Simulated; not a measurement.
Zn2SeS sheet (P4mm):

```
CELL_PARAMETERS angstrom
4.04567 0.00000 0.00000
0.00000 4.04567 0.00000
0.00000 0.00000 29.61322
ATOMIC_POSITIONS crystal
Se 0.00000 0.00000 0.27120
Zn 0.00000 0.50000 0.32211
Zn 0.50000 0.00000 0.32211
S 0.50000 0.50000 0.36711
```

Question: How large are the leading components of χ(2) far below the gap, by density functional theory with PBE, without spin-orbit coupling?

Answer: By program:

```csv
component,"unnamed code, PBE, with local fields (nm·pm/V)"
xxz,0.3
yyz,0.3
zzz,0.1
```

Sizes are given without sign. The space group P4mm has no centre of inversion. A semilocal gap that is too small makes χ(2) too large.

Cells made by substitution are models, which may or may not match a known phase.

Wall times of the underlying runs (PBE, Zn2SeS, 4 atoms, k-mesh 7×7×1, cutoff 420 eV), all on 4 threads of Intel Xeon Platinum 8488C (Sapphire Rapids), shared host:

| run | wall time |
| --- | --- |
| cell relaxation | 11 s |
| SCF and bands | 9.9 s |
| dielectric response | 3.2 min |

[Logs are printed without paths, hosts, clocks, repeated set-up lines and the standing remarks that a program may print on its own settings, such as how far it seeks lower states.]
